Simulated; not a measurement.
# Charge state 0 of Zn_i (6-fold void) in ZnS (F-43m), part 3 of 3

One charge state (0) of a self-interstitial in ZnS (F-43m), run in a cell of 54 host atoms with 1 Zn put in.

Plane-wave PAW DFT, r2SCAN and PBEsol; relaxation and single points of a defect supercell.

So far. Step 3 (Levels and charges at this geometry): Under r2SCAN at the first k-point of a 2×2×2 shifted mesh, the highest filled state is spread over 9 of 55 atoms, and the lowest empty one, 1.27 eV above it, is spread over 52 of 55 atoms.

### Step 4. Single point on the relaxed structure, PBEsol

Level of this step: plane-wave PAW DFT, PBEsol; single point of a neutral defect supercell on the structure relaxed with r2SCAN; PAW set soft_1.

PBEsol on the same structure is run to see how far the result rests on the functional, though not on the errors that semilocal functionals share. This run also reports how far each state near the gap is spread.

File q0.pbesol/input.yaml:

```yaml
crystal:
  checkpoint: "../q0.relax.run"
  host: checkpoint
basis:
  ecutwfc: 420
  xc_grid: 2
hamiltonian:
  xc: pbesol
  pseudopotentials: { kind: paw, paw: { folder: soft_1 }, xc_functional: pbe }
kpoints:
  mp_grid: { grid: [2, 2, 2], shift: [0.5, 0.5, 0.5] }
scf:
  occupations: { method: fermi_dirac, width: 0.01 }
  max_iter: 100
output:
  forces: true
  eigenvalues: true
  charged_corrections:
    epsilon: 6.09
    static_epsilon: 9.21
    defect_position: [0.125, 0.291667, 0.791667]
  eigenstates: { localisation: true }
  populations: true
  band_densities: [{ bands: [v1, v1] }, { bands: [c1, c1] }]
  write_density: true
  write_potential: true
  volumetric_format: npy
checkpoint:
  write: "../q0.pbesol.run"
  compress: false
  write_wavefunctions: false
  write_every: 100000
```

Command:

```
dft run input.yaml --threads 8 --pin off --max-ram 15073MiB --backend cpu --events-out ev --progress --plain --runs-dir out
```

Numbers of over 12 decimals in the logs are rounded to 6 here.

The program printed:

```text
[...]
Crystal: 55 atoms, lattice volume = 1057.178 Å³
Basis set: ecut = 420 eV, 20539 PW (Γ), exchange–correlation on 160×160×160 points (8 copies of the dense FFT grid, shifted against one another)
Bands: 304, of which v1, the nominal top of the filled ones, is band 249 counted from 1 (248 counted from 0)
Symmetry: 1 space group operations
[...]
k-points: 4 of 8 (time reversal used)
[...]
SCF iter   1: F=—  HF=-115801.213350 eV  |F-HF|=—  |Δ(HF+E_count)|=         —  Δρ=3.78e-2  dr2=1.13e1  ethr=3.10e-3  ⟨swp⟩=7.8  Hψ=5894  notcnv=0  defer=97
[...]
SCF iter  12: F=-115798.312974 eV  HF=-115798.312974 eV  |F-HF|=4.92e-9  |Δ(HF+E_count)|=   8.37e-8  Δρ=1.32e-6  dr2=2.42e-8  ethr=2.01e-11  ⟨swp⟩=22.8  Hψ=12545  notcnv=0
SCF 1 converged in 12 iterations: F = -115798.312974 eV  dr2 = 2.42e-8
[...]
SCF converged after 12 iterations
[...]
atom  42  S     -0.09425863    -0.09117937    -0.05218041
  [... 12 atoms left out ...]
  atom  55  Zn    -0.00071722    -0.02978506    -0.01924886
  max |Σ_I F_I| component: 5.86e-6 eV/Å
--- Band table (eV) ---
[...]
[... further k-points left out ...]
--- Löwdin populations: 55 sites ---
  site symbol       q [e]
     0     Zn     10.7078
     1      S      7.0814
  [... 1 atom left out ...]
     3      S      7.0852
  [... 1 atom left out ...]
     5      S      7.0971
     6     Zn     10.7460
  [... 2 atoms left out ...]
     9      S      7.0947
    10     Zn     10.7670
  [... 6 atoms left out ...]
    17      S      7.0830
    18     Zn     10.7096
  [... 9 atoms left out ...]
    28     Zn     10.7458
  [... 12 atoms left out ...]
    41      S      7.0843
  [... 12 atoms left out ...]
    54     Zn     11.5748
  spilling = 0.011820 (of n_electrons = 498.000000)
--- Band densities, each state counted as filled ---
  window                                       electrons  max residual (eV)  cut levels
  bands: [v1, v1]                               2.000000             2.8e-9           0
  bands: [c1, c1]                               2.000000             2.2e-4           0
[key lines of the parts left out:]
Free energy (F): -115798.312974 eV
Fermi energy:    8.258646 eV
```

Wall time 59 s (8 threads of Arm Neoverse V2, shared host); peak memory 5.5 GiB.

Under PBEsol at a 2×2×2 shifted mesh the largest force component on this structure is 0.11 eV/Å, so it isn't at rest in these settings.

Under PBEsol at the first k-point of a 2×2×2 shifted mesh, the highest filled state is spread over 11 of 55 atoms, and the lowest empty one, 1.01 eV above it, is spread over 51 of 55 atoms.

Smooth density of the highest filled band in the ac plane at fractional y = 0.292, through the centre, with atoms of S and Zn within 0.45 Å of it.

Ten steps, logarithmic in the rise over the least value, from '_' (0.000 Å⁻³) to '@' (0.062 Å⁻³), each cell a mean:
```
::::..::++##**==--====--::::..::----::::..::----====::==####++..
::====--==##@@%%++----==--::::::----------::::------::++%%@@%%==
::++##**==++%%@@@@**::::::::::::--==::----::::::::....**%%@@@@**
::**%%%%##++==##%%%%++..__......::--::..::::::....____==##%%%%**
--**%%@@@@%%**--==++++::______........____........____..--++++--
==**##%%@@%%##**--......____________..______....__________....::
++++**########**==::::::..____________________________________--
##**====--------::..==##**--..____________....________..____::++
++--::..--**####**--..==****--____....________________..::....==
..____..==##@@@@@@##==..__::::..........______________..::::::..
______..--**%%@@%%##++::__________..........________........::::
..______..::==++++==--..____________........________......__....
______________..::----::::....__________________________..______
__________....::--======--::......______________________________
..____........::------------::........____..____________________
..______..::::::::::--++--::::::::::..______..________....______
__________..------....::::::..::====::..______________......____
________......----::..__....__::====::......__________........__
______....::--------::..______..----------::....______..........
________..::--------::..________..::--====--::....________......
__________....::::::....____________..::::::::......______......
::________....::::::..________________....::::::::..______..==++
**..________..::--::::::..____________..::--------::..______--##
##==....----..::----====::..__..........::====--==--..::--::..==
```
Columns run along a (11.4 Å), rows up along c (11.4 Å). Atoms in or near the plane, at fractional coordinates: S at (0.25, 0.25), Zn at (0.99, 0.02), Zn at (0.00, 0.34), Zn at (0.00, 0.67), S at (0.58, 0.25), S at (0.59, 0.58), S at (0.58, 0.92), Zn at (0.33, 0.00), Zn at (0.34, 0.33), Zn at (0.35, 0.66), S at (0.92, 0.26), S at (0.92, 0.59), Zn at (0.66, 0.00), Zn at (0.67, 0.33) and more.

### Step 5. Results

```
charge                                                                 : 0
total moment                                                           : none, the run has no spin polarisation
energy gained in the first finished relaxation of this state as set up : 2.50 eV, from the start as set up
largest displacement from the places given at the start (r2SCAN)       : 1.18 Å
neighbours of Zn55 (r2SCAN)                                            : Zn 2.43, Zn 2.45, Zn 2.45, Zn 2.45, S 2.65, S 2.68, S 2.71 Å
highest filled state at the first k-point (r2SCAN, 2×2×2 shifted mesh) : spread over 9 of 55 atoms
lowest empty state at the first k-point (r2SCAN, 2×2×2 shifted mesh)   : 1.27 eV above it, spread over 52 of 55 atoms
highest filled state at the first k-point (PBEsol, 2×2×2 shifted mesh) : spread over 11 of 55 atoms
lowest empty state at the first k-point (PBEsol, 2×2×2 shifted mesh)   : 1.01 eV above it, spread over 51 of 55 atoms
```

**Reading.** At charge 0 the cell relaxes by 2.50 eV from its start (a figure that depends in part on that start) in its first finished relaxation; after the last one (r2SCAN) atoms stand up to 1.18 Å from the places given at the start; at the first k-point (r2SCAN, 2×2×2 shifted mesh) the highest filled state is spread over 9 of 55 atoms and the lowest empty one lies 1.27 eV above it. place-levels (r2SCAN) holds charge 0 at 0 μB, and puts (+1/0) at 2.11 eV (no change of the lowest state) and (0/−1) at 2.70 eV (with band filling) above the valence top, with a gap of 2.70 eV. The energy fell by 2.495 eV from the randomly displaced start; against the sites as typed, Zn55 ends farthest off, by 1.18 Å, once the mean shift is taken out. Zn55 ends 1.19 Å from where it was put, so the defect's name tells the start alone. Under r2SCAN at a 2×2×2 shifted mesh the largest force component on this structure is 0.17 eV/Å, so it isn't at rest in these settings. What this leaves open (r2SCAN results): r2SCAN makes the gap too small and tends to spread out bound carriers; force components of up to 0.17 eV/Å remain in a run at the final settings.

[Logs are printed without paths, hosts, clocks, repeated set-up lines and the standing remarks that a program may print on its own settings, such as how far it seeks lower states.]

[Hosts, paths, dates, database ids (printed as entryN), source tags and the programs' standing remarks are cut or masked in the printed files.]

[A defect's name tells the site on which it was built; relaxed atoms can leave that site.]

[For some hosts the program warned that the k-mesh of the response run may be too coarse for force constants and the static dielectric constant; such warnings are not shown here.]
